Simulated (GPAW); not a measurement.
# Collinear magnetic orders of FeClO with GPAW, part 2 of 2

A self-consistent run ends on one state, which hangs on the start. Several orders of FeClO are started in GPAW and their energies compared.

GPAW 26.7.0; PBE with U = 4.5 eV on Fe d; plane waves with GPAW's PAW setups, scalar-relativistic.

So far, largest spin moment in the augmentation sphere (μB): step 2 (run 1 (ferro ++)) 4.18; step 3 (order 2, typed as antiferro +-) 4.17.

The database entry behind the starting cell differs from later determinations by our own check (an axis about 3.3 % short against later determinations), so it need not match the best structure at ambient conditions.

## 4. Start 3: antiferro q=(1/2,0,0) +-+-

An opposed order shows whether the pairs that it reverses prefer unlike signs.

The cell is doubled to 12 atoms to hold this order. Its mesh is chosen so that both cells sample the same points.

The input, order3.py:

```python
import json
import numpy as np
from ase import Atoms
from ase.parallel import paropen, parprint
from gpaw import GPAW

atoms = Atoms(['Fe', 'Fe', 'Fe', 'Fe', 'Cl', 'Cl', 'Cl', 'Cl', 'O', 'O', 'O', 'O'],
    cell=[[6.6, 0.0, 0.0],
         [0.0, 3.75, 0.0],
         [0.0, 0.0, 7.65]],
    scaled_positions=[[0.0, 0.5, 0.097],
         [0.5, 0.5, 0.097],
         [0.25, 0.0, 0.903],
         [0.75, 0.0, 0.903],
         [0.25, 0.5, 0.305],
         [0.75, 0.5, 0.305],
         [0.0, 0.0, 0.695],
         [0.5, 0.0, 0.695],
         [0.25, 0.5, 0.917],
         [0.75, 0.5, 0.917],
         [0.0, 0.0, 0.083],
         [0.5, 0.0, 0.083]],
    pbc=True,
    magmoms=[4.0, -4.0, 4.0, -4.0, 0.0, 0.0, 0.0, 0.0, 0.0, 0.0, 0.0, 0.0])
atoms.calc = GPAW(mode={'name': 'pw', 'ecut': 700},
    xc='PBE',
    kpts={'size': (4, 6, 4), 'gamma': True},
    occupations={'name': 'fermi-dirac', 'width': 0.05},
    convergence={'density': 1e-05, 'energy': 1e-05},
    maxiter=200,
    setups={'Fe': ':d,4.5'},
    symmetry={'tolerance': 1e-4},
    txt='order3.txt')
e = atoms.get_potential_energy(force_consistent=True)
res = {'free_energy': e, 'energy_sigma0': atoms.get_potential_energy(), 'fermi_energy': atoms.calc.get_fermi_level()}
res['moments'] = atoms.get_magnetic_moments().tolist()
res['total'] = atoms.get_magnetic_moment()
parprint('site moments (muB):', np.round(res['moments'], 3))
parprint(f"total moment: {res['total']:.3f} muB")
parprint(f'free energy: {e:.6f} eV')
atoms.calc.write('order3.gpw')
with paropen('results.json', 'w') as f:
    json.dump(res, f)
```

Started as:

```
$ OMP_NUM_THREADS=1 mpirun -n 4 gpaw python order3.py > order3.log
```

Numbers of over 12 decimals in the logs are rounded to 6 here.

The log of the run:

```text
site moments (muB): [ 4.159 -4.159  4.159 -4.159 -0.005  0.005 -0.005  0.005  0.155 -0.155
  0.155 -0.155]
total moment: -0.000 muB
free energy: -69.809954 eV

--- order3.txt ---
Input parameters:
  mode=PW(ecut=700),
  convergence={'density': 1e-05, 'energy': 1e-05},
  kpts=MonkhorstPack(size=(4, 6, 4), gamma=True),
  maxiter=200,
  occupations=Occupations(name='fermi-dirac', width=0.05),
  setups={'Fe': ':d,4.5'},
[...]
|         48 |         6.084 |     0.000 |         6.084 |     0.000 |
|         49 |         6.256 |     0.000 |         6.256 |     0.000 |
|        ... |               |           |               |           |
|         54 |        11.562 |     0.000 |        11.562 |     0.000 |

Gap: 1.387 eV
Transition (v -> c):
  (s=1, k=39, n=41, [0.50, 0.50, 0.50]) -> (s=1, k=30, n=42, [0.50, 0.00, 0.50])
Direct/indirect transitions are different
Direct gap: 1.995 eV
Transition at: (s=1, k=2, n=41, [0.00, 0.00, 0.50])

[key lines of the parts left out:]
Free energy:     -69.809954
Converged in 15 steps
dipole moment: (-59.481441, -67.593937, -0.000149)  # |e|*Ang
Fermi level: 4.312
```

It took 2 min on 4 MPI ranks of Intel Xeon 6975P-C (Granite Rapids), shared host; peak memory 1.9 GiB.

Spin moment in the augmentation sphere by atom:

| atom | spin moment in the augmentation sphere (μB) |
| --- | --- |
| Fe1 | 4.16 |
| Fe2 | -4.16 |
| Fe3 | 4.16 |
| Fe4 | -4.16 |
| Cl5 | -0.01 |
| Cl6 | 0.01 |
| Cl7 | -0.01 |
| Cl8 | 0.01 |
| O9 | 0.15 |
| O10 | -0.15 |
| O11 | 0.15 |
| O12 | -0.15 |

Numbers from this step:

```
magnetization : 0 μB
final state   : antiferromagnetic
```

It lies 29.7 meV a seeded atom under the first start, and its largest moment is 4.16 μB against 4.18 μB.

## 5. Start 4: antiferro q=(0,1/2,0) +-+-

Another pattern of signs weighs the neighbour shells otherwise.

This order needs a doubled cell of 12 atoms. Its mesh is chosen so that both cells sample the same points.

The input, order4.py:

```python
import json
import numpy as np
from ase import Atoms
from ase.parallel import paropen, parprint
from gpaw import GPAW

atoms = Atoms(['Fe', 'Fe', 'Fe', 'Fe', 'Cl', 'Cl', 'Cl', 'Cl', 'O', 'O', 'O', 'O'],
    cell=[[3.3, 0.0, 0.0],
         [0.0, 7.5, 0.0],
         [0.0, 0.0, 7.65]],
    scaled_positions=[[0.0, 0.25, 0.097],
         [0.0, 0.75, 0.097],
         [0.5, 0.0, 0.903],
         [0.5, 0.5, 0.903],
         [0.5, 0.25, 0.305],
         [0.5, 0.75, 0.305],
         [0.0, 0.0, 0.695],
         [0.0, 0.5, 0.695],
         [0.5, 0.25, 0.917],
         [0.5, 0.75, 0.917],
         [0.0, 0.0, 0.083],
         [0.0, 0.5, 0.083]],
    pbc=True,
    magmoms=[4.0, -4.0, 4.0, -4.0, 0.0, 0.0, 0.0, 0.0, 0.0, 0.0, 0.0, 0.0])
atoms.calc = GPAW(mode={'name': 'pw', 'ecut': 700},
    xc='PBE',
    kpts={'size': (8, 3, 4), 'gamma': True},
    occupations={'name': 'fermi-dirac', 'width': 0.05},
    convergence={'density': 1e-05, 'energy': 1e-05},
    maxiter=200,
    setups={'Fe': ':d,4.5'},
    symmetry={'tolerance': 1e-4},
    txt='order4.txt')
e = atoms.get_potential_energy(force_consistent=True)
res = {'free_energy': e, 'energy_sigma0': atoms.get_potential_energy(), 'fermi_energy': atoms.calc.get_fermi_level()}
res['moments'] = atoms.get_magnetic_moments().tolist()
res['total'] = atoms.get_magnetic_moment()
parprint('site moments (muB):', np.round(res['moments'], 3))
parprint(f"total moment: {res['total']:.3f} muB")
parprint(f'free energy: {e:.6f} eV')
atoms.calc.write('order4.gpw')
with paropen('results.json', 'w') as f:
    json.dump(res, f)
```

Started as:

```
$ OMP_NUM_THREADS=1 mpirun -n 4 gpaw python order4.py > order4.log
```

The log of the run:

```text
site moments (muB): [ 4.12  -4.12   4.12  -4.12   0.119 -0.119  0.119 -0.119  0.111 -0.111
  0.111 -0.111]
total moment: 0.000 muB
free energy: -70.148541 eV

--- order4.txt ---
Input parameters:
  mode=PW(ecut=700),
  convergence={'density': 1e-05, 'energy': 1e-05},
  kpts=MonkhorstPack(size=(8, 3, 4), gamma=True),
  maxiter=200,
  occupations=Occupations(name='fermi-dirac', width=0.05),
  setups={'Fe': ':d,4.5'},
[...]
|         48 |         6.566 |     0.000 |         6.566 |     0.000 |
|         49 |         6.698 |     0.000 |         6.698 |     0.000 |
|        ... |               |           |               |           |
|         54 |        11.077 |     0.000 |        11.077 |     0.000 |

Gap: 1.958 eV
Transition (v -> c):
  (s=1, k=6, n=41, [0.00, 0.33, 0.50]) -> (s=1, k=0, n=42, [0.00, 0.00, 0.00])
Direct/indirect transitions are different
Direct gap: 1.970 eV
Transition at: (s=1, k=6, n=41, [0.00, 0.33, 0.50])

[key lines of the parts left out:]
Free energy:     -70.148541
Converged in 14 steps
dipole moment: (-59.469392, -67.576885, -0.000127)  # |e|*Ang
Fermi level: 4.103
```

Elapsed: 1.8 min, on 4 MPI ranks; peak memory 1.8 GiB; 7.2 min of CPU time.

Numbers from this step:

```yaml
magnetization: 0 μB
final_state: antiferromagnetic
largest_moment: 4.120 μB
```

It lies 114 meV a seeded atom under the first start, and its largest moment is 4.12 μB against 4.18 μB.

## 6. Order 5, typed as no spin polarisation

A run without seeds gives the energy of the state without moments.

The input, nospin.py:

```python
import json
import numpy as np
from ase import Atoms
from ase.parallel import paropen, parprint
from gpaw import GPAW

atoms = Atoms(['Fe', 'Fe', 'Cl', 'Cl', 'O', 'O'],
    cell=[[3.3, 0.0, 0.0],
         [0.0, 3.75, 0.0],
         [0.0, 0.0, 7.65]],
    scaled_positions=[[0.0, 0.5, 0.097],
         [0.5, 0.0, 0.903],
         [0.5, 0.5, 0.305],
         [0.0, 0.0, 0.695],
         [0.5, 0.5, 0.917],
         [0.0, 0.0, 0.083]],
    pbc=True)
atoms.calc = GPAW(mode={'name': 'pw', 'ecut': 700},
    xc='PBE',
    kpts={'size': (8, 6, 4), 'gamma': True},
    occupations={'name': 'fermi-dirac', 'width': 0.05},
    convergence={'density': 1e-05, 'energy': 1e-05},
    maxiter=200,
    setups={'Fe': ':d,4.5'},
    symmetry={'tolerance': 1e-4},
    txt='nospin.txt')
e = atoms.get_potential_energy(force_consistent=True)
res = {'free_energy': e, 'energy_sigma0': atoms.get_potential_energy(), 'fermi_energy': atoms.calc.get_fermi_level()}
parprint(f'free energy: {e:.6f} eV')
atoms.calc.write('nospin.gpw')
with paropen('results.json', 'w') as f:
    json.dump(res, f)
```

Started as:

```
$ OMP_NUM_THREADS=1 mpirun -n 4 gpaw python nospin.py > nospin.log
```

The log of the run:

```text
free energy: -30.188556 eV

--- nospin.txt ---
Input parameters:
  mode=PW(ecut=700),
  convergence={'density': 1e-05, 'energy': 1e-05},
  kpts=MonkhorstPack(size=(8, 6, 4), gamma=True),
  maxiter=200,
  occupations=Occupations(name='fermi-dirac', width=0.05),
  setups={'Fe': ':d,4.5'},
  symmetry=Symmetry(tolerance=0.0001),
  xc=XC(name='PBE')

Diagonalizing LCAO Hamiltonian
Converting LCAO to pw mode
   .-------.
[...]
|        ... |               |           |
|         12 |         0.902 |     2.000 |
|         13 |         0.915 |     2.000 |
|         14 |         0.934 |     2.000 |
|         15 |         1.036 |     2.000 |
[...]
|         25 |         6.081 |     0.000 |
|         26 |         9.251 |     0.000 |
|         27 |        11.518 |     0.000 |
|        ... |               |           |
|         29 |        12.116 |     0.000 |

No gap
No difference between direct/indirect transitions

[key lines of the parts left out:]
Free energy:     -30.188556
Converged in 25 steps
dipole moment: (-29.681663, -33.729185, -0.000030)  # |e|*Ang
Fermi level: 2.961
```

Elapsed: 40 s, on 4 MPI ranks; peak memory 0.98 GiB; 2.7 min of CPU time.

Numbers from this step:

```
final state : non-magnetic (no spin polarisation)
```

It lies 2329 meV a seeded atom over the first start.

## 7. The states side by side

These are free energies at a smearing of 0.05 eV, so its entropy term is in the differences. They are divided by the number of seeded atoms, so that cells of unlike size compare. Wavevectors q in the names are fractions of the reciprocal vectors of the first run's cell.

Orders:

| start | final state | typed order kept | energy over the lowest (meV a seeded atom) | largest site moment (μB) | net moment (μB a primitive cell) | mesh matched | CPU time (s) |
| --- | --- | --- | --- | --- | --- | --- | --- |
| ferro ++ | ferromagnetic | yes | 114.3 | 4.182 | 10 | yes | 185.3 |
| antiferro +- | antiferromagnetic | yes | 116.2 | 4.171 | 0 | yes | 169.8 |
| antiferro q=(1/2,0,0) +-+- | antiferromagnetic | yes | 84.65 | 4.159 | 0 | yes | 482.3 |
| antiferro q=(0,1/2,0) +-+- | antiferromagnetic | yes | 0 | 4.12 | 0 | yes | 429.1 |
| no spin polarisation | non-magnetic | - | 2443 | 0 | 0 | yes | 160.7 |

## 8. Outcome

| Quantity | Value |
| --- | --- |
| lowest state found | antiferromagnetic (typed antiferro q=(0,1/2,0) +-+-) |
| largest site moment | 4.12 μB |
| next state | antiferromagnetic, 84.6 meV a seeded atom higher |
| run without spin seeds, over the lowest | 2443 meV a seeded atom |

In words: The lowest state found is antiferromagnetic, reached from the start antiferro q=(0,1/2,0) +-+-, with moments up to 4.12 μB. The next state costs 85 meV a seeded atom. Under a U a spinless open shell is left with part-filled orbitals, which the U penalises, so its energy is no clean measure of what the moments gain. Only 5 starts are shown; other collinear patterns, canted and longer-period orders are not.

[Logs and program files are shortened in this print: banners, set-up blocks, solver, clock and traceback lines can be left out without a mark of their own.]

[Logs are printed without paths, hosts, clocks, repeated set-up lines and the standing remarks that a program may print on its own settings, such as how far it seeks lower states.]

[Hosts, paths, dates, database ids (printed as entryN), source tags and the programs' standing remarks are cut or masked in the printed files.]

[Where a cell is said to come from a database of computed structures, the database is the Materials Project.]
